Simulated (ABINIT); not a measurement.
# Beyond one shot: SnSe2 (P-3m1), part 3 of 3

Wanted: G0W0 and self-consistent gaps of SnSe2 (P-3m1), with the cost of the cycles.

ABINIT 10.8.3; PBE and many-body steps on it, plane waves. Known limits of the many-body steps: not at the basis limit; no spin-orbit coupling; coarse k mesh.

So far. Step 7 (evGW0, cycle 3): Against the cycle before, the gap moves by +0.010 eV. Step 10 (evGW, cycle 1): Against G0W0 in ABINIT (3×3×2 mesh, 237 bands, screening to 163.3 eV, Godby-Needs plasmon pole), the gap moves by +0.175 eV.

### Step 12. Screening, 3×3×2 mesh, 237 bands, screening to 163.3 eV

This step: RPA screening on PBE from quasiparticle energies, plane waves, norm-conserving pseudopotentials.

File run.abi:

```
acell 3*1.0 Angstrom
rprim 
  3.810999999987 0.000000000003 0.000000000000
  -1.905499999996 3.300422813810 0.000000000000
  0.000000000000 0.000000000000 6.136000000000
ntypat 2
znucl 50 34
natom 3
typat 1 2 2
xred 
  0.000000000000 0.000000000000 0.000000000000
  0.333333333333 0.666666666667 0.249000000000
  0.666666666667 0.333333333333 0.751000000000
pp_dirpath "pseudos"
pseudos "Sn.upf, Se.upf"
ecut 48
ngkpt 3 3 2
nshiftk 1
shiftk 0 0 0
kptopt 1
chksymbreak 0
istwfk *1
occopt 1
irdwfk 1
optdriver 3
nband 237
ecuteps 6
inclvkb 2
awtr 1
symchi 1
irdqps 1
gwcalctyp 10
nqptdm 5
qptdm 
  0.3333333333 0.0000000000 0.0000000000
  0.3333333333 0.3333333333 0.0000000000
  0.0000000000 0.0000000000 0.5000000000
  0.3333333333 0.0000000000 0.5000000000
  0.3333333333 0.3333333333 0.5000000000
indata_prefix "in"
outdata_prefix "out"
tmpdata_prefix "tmp"
```

File mrgscr.stdin:

```
2
merged
q0_SCR
out_SCR
1
```

Run with:

```bash
$ OMP_NUM_THREADS=1 mpirun -n 8 abinit run.abi > log; mrgscr < mrgscr.stdin
```

Numbers of over 12 decimals in the logs are rounded to 6 here.

What it wrote:

```text
.Version 10.8.3 of ABINIT. v10.8.2 released Aug 2026.

 Symmetries : space group P-3 m 1 (#164); Bravais hP (primitive hexag.)
[... echo of the input left out ...]
== DATASET  1 ==================================================================
-   mpi_nproc: 8, omp_nthreads: 1 (-1 if OMP is not activated)

--- !DatasetInfo
iteration_state: {dtset: 1, }
dimensions: {natom: 3, nkpt: 6, mband: 237, nsppol: 1, nspinor: 1, nspden: 1, mpw: 8305, }
cutoff_energies: {ecut:  48.0, pawecutdg:  -1.0, }
[...]
q-point number  1        q = ( 0.333333, 0.000000, 0.000000) [r.l.u.]
--------------------------------------------------------------------------------
[... chi0 elements left out ...]
  Average fulfillment of the sum rule on Im[epsilon] for q-point    2 :     55.47  [%]

--------------------------------------------------------------------------------
  q-point number  2        q = ( 0.333333, 0.333333, 0.000000) [r.l.u.]
--------------------------------------------------------------------------------
[... chi0 elements left out ...]
  Average fulfillment of the sum rule on Im[epsilon] for q-point    3 :     53.79  [%]

 [... 3 further q-points ...]
```

Elapsed: 91 s, on 8 MPI ranks of Intel Xeon Platinum 8259CL at 2.50GHz (Skylake/Cascade Lake), shared host; peak memory 2.6 GiB; 12 min of CPU time.

Numbers from this step:

```
plasma frequency                    : 35.36 eV
plane waves in the screening matrix : 373
```

This screening reads the quasiparticle levels of the cycle before.

### Step 13. evGW, cycle 2

This step: evGW on PBE, plane waves, norm-conserving pseudopotentials.

Changes to run.abi since step 12:

```diff
@@ -24,12 +24,10 @@
 irdwfk 1
-optdriver 3
+optdriver 4
 nband 237
-ecuteps 6
-inclvkb 2
-awtr 1
-symchi 1
-irdqps 1
 gwcalctyp 10
-nqptdm 5
-qptdm 
+ecutsigx 48
+symsigma 1
+nkptgw 6
+kptgw 
+  0.0000000000 0.0000000000 0.0000000000
   0.3333333333 0.0000000000 0.0000000000
@@ -39,2 +37,13 @@
   0.3333333333 0.3333333333 0.5000000000
+bdgw 
+  30 39
+  30 39
+  30 39
+  30 39
+  30 39
+  30 39
+ecuteps 6
+irdscr 1
+ppmodel 1
+irdqps 1
 indata_prefix "in"
```

Run with:

```bash
$ OMP_NUM_THREADS=1 mpirun -n 8 abinit run.abi > log
```

What it wrote:

```text
.Version 10.8.3 of ABINIT. v10.8.2 released Aug 2026.

 Symmetries : space group P-3 m 1 (#164); Bravais hP (primitive hexag.)
[... echo of the input left out ...]
== DATASET  1 ==================================================================
-   mpi_nproc: 8, omp_nthreads: 1 (-1 if OMP is not activated)

--- !DatasetInfo
iteration_state: {dtset: 1, }
dimensions: {natom: 3, nkpt: 6, mband: 237, nsppol: 1, nspinor: 1, nspden: 1, mpw: 8305, }
cutoff_energies: {ecut:  48.0, pawecutdg:  -1.0, }
[...]
.  kptgw no:  4; Maximum DeltaE = (  -0.004  -0.000) for band index:  1
.  kptgw no:  5; Maximum DeltaE = (  -0.012  -0.000) for band index:  1
.  kptgw no:  6; Maximum DeltaE = (  -0.008   0.000) for band index:  1

== END DATASET(S) ==============================================================
================================================================================

 -outvars: echo values of variables after computation  --------
           etotal      0.0000000000E+00
            nband         237
             nkpt           6
          spgroup         164
 [... the other variables as echoed above ...]

 Calculation completed.
```

It took 2.3 min on 8 MPI ranks; peak memory 3.1 GiB; 18 min of CPU time.

Numbers from this step:

| Property | Result |
| --- | --- |
| quasiparticle gap on the mesh | 1.878 eV |
| gap of the density functional on the mesh | 1.100 eV |
| k of the valence top | 0, 0, 0 |
| k of the conduction bottom | 0, 0, 0 |
| least direct quasiparticle gap on the computed points | 1.878 eV |

Against the cycle before, the gap moves by +0.003 eV.

### Step 14. The runs together

Times are wall times on 8 MPI ranks of Intel Xeon Platinum 8259CL at 2.50GHz (Skylake/Cascade Lake), shared host, good to a factor of about two. A run's time includes the screening step that it read.

| run | mesh | bands | screening cutoff (eV) | DFT gap (eV) | gap on the mesh (eV) | direct (eV) | ε∞ used | time |
| --- | --- | --- | --- | --- | --- | --- | --- | --- |
| G0W0 | 3×3×2 | 237 | 163.3 | 1.100 | 1.700 | 1.700 | 19.57 | 1.7 min |
| evGW0, cycle 1 | 3×3×2 | 237 | 163.3 | 1.100 | 1.852 | 1.852 | 19.57 | 3.8 min |
| evGW0, cycle 2 | 3×3×2 | 237 | 163.3 | 1.100 | 1.763 | 1.763 | 19.57 | 3.9 min |
| evGW0, cycle 3 | 3×3×2 | 237 | 163.3 | 1.100 | 1.773 | 1.773 | 19.57 | 3.8 min |
| evGW, cycle 1 | 3×3×2 | 237 | 163.3 | 1.100 | 1.875 | 1.875 | 15.41 | 3.9 min |
| evGW, cycle 2 | 3×3×2 | 237 | 163.3 | 1.100 | 1.878 | 1.878 | 14.99 | 4.4 min |

### Step 15. Outcome

```yaml
g0w0: 1.700 eV
evgw0_cycle_1: 1.852 eV
evgw0_cycle_2: 1.763 eV
evgw0_cycle_3: 1.773 eV
evgw_cycle_1: 1.875 eV
evgw_cycle_2: 1.878 eV
known_limits: not at the basis limit; no spin-orbit coupling; coarse k mesh
```

Only the bands that the input lists are updated; the others, empty or deep, keep the functional's energies or take a rigid shift. The evGW loop starts from the last levels of evGW0, so its cycles and time come on top of those. evGW0 ends at 1.77 eV, +0.07 eV from G0W0, after 3 cycles that took 6.9 min beside the first screening; the last moved the gap by 0.010 eV. evGW ends at 1.88 eV, +0.18 eV from G0W0, after 2 cycles that took 8.3 min beside the first screening; the last moved the gap by 0.003 eV. The first cycle of evGW0 takes the full correction, without the factor Z, so it overshoots the one-shot value. Against experiment, by evGW, cycle 2: the gap of 1.88 eV lies +0.67 eV from the measured 1.21 ± 0.04 eV (electronic, 77.6 K, 2018); the gap of 1.88 eV lies +0.88 eV from the measured 1 eV (indirect, quoted 2018); the direct gap of 1.88 eV lies +0.67 eV from the measured 1.207 eV (exciton, 300 K, 2021). An exciton line or allowed optical edge lies below the quasiparticle gap by the binding energy; a forbidden edge can push the onset above it. These are gaps on the mesh, at modest bands and cutoff. The calculation has static nuclei and no excitons; a measured gap holds zero-point and thermal motion, which mostly lowers it. Bands and cutoff are finite, so the gap is not at the basis limit. The miss can reach some tenths of an eV and take either sign; the mesh is an error of its own. A denser mesh or path gives a starting gap of 0.72 eV: the GW mesh misses a band edge, so its gaps are not the fundamental one. The 3×3×2 mesh is coarse for this cell, which bears on the long-range parts of exchange and screening. In the updated screening the q = 0 part is built from Kohn-Sham bands under a rigid shift, the other q from the quasiparticle levels. The many-body steps are scalar-relativistic: spin-orbit coupling is not in them.

[Paths, hosts, dates, memory and timing lines, banners, echoed tables and standing remarks are left out of the program output.]

[Logs are printed without paths, hosts, clocks, repeated set-up lines and the standing remarks that a program may print on its own settings, such as how far it seeks lower states.]

[Runs of the session that timed out or met a known fault of the program may be left out.]

[Hosts, paths, dates, database ids (printed as entryN), source tags and the programs' standing remarks are cut or masked in the printed files.]

[G0W0 gaps are taken among the corrected bands and points alone; a level outside them can change the order at an edge.]

[Where the unnamed code stands beside ABINIT at settings called matched, ABINIT's density can come from a denser mesh and the files from another edition; pairs whose starting gaps differed by over 0.03 eV were left out, so agreement reads better than it is.]
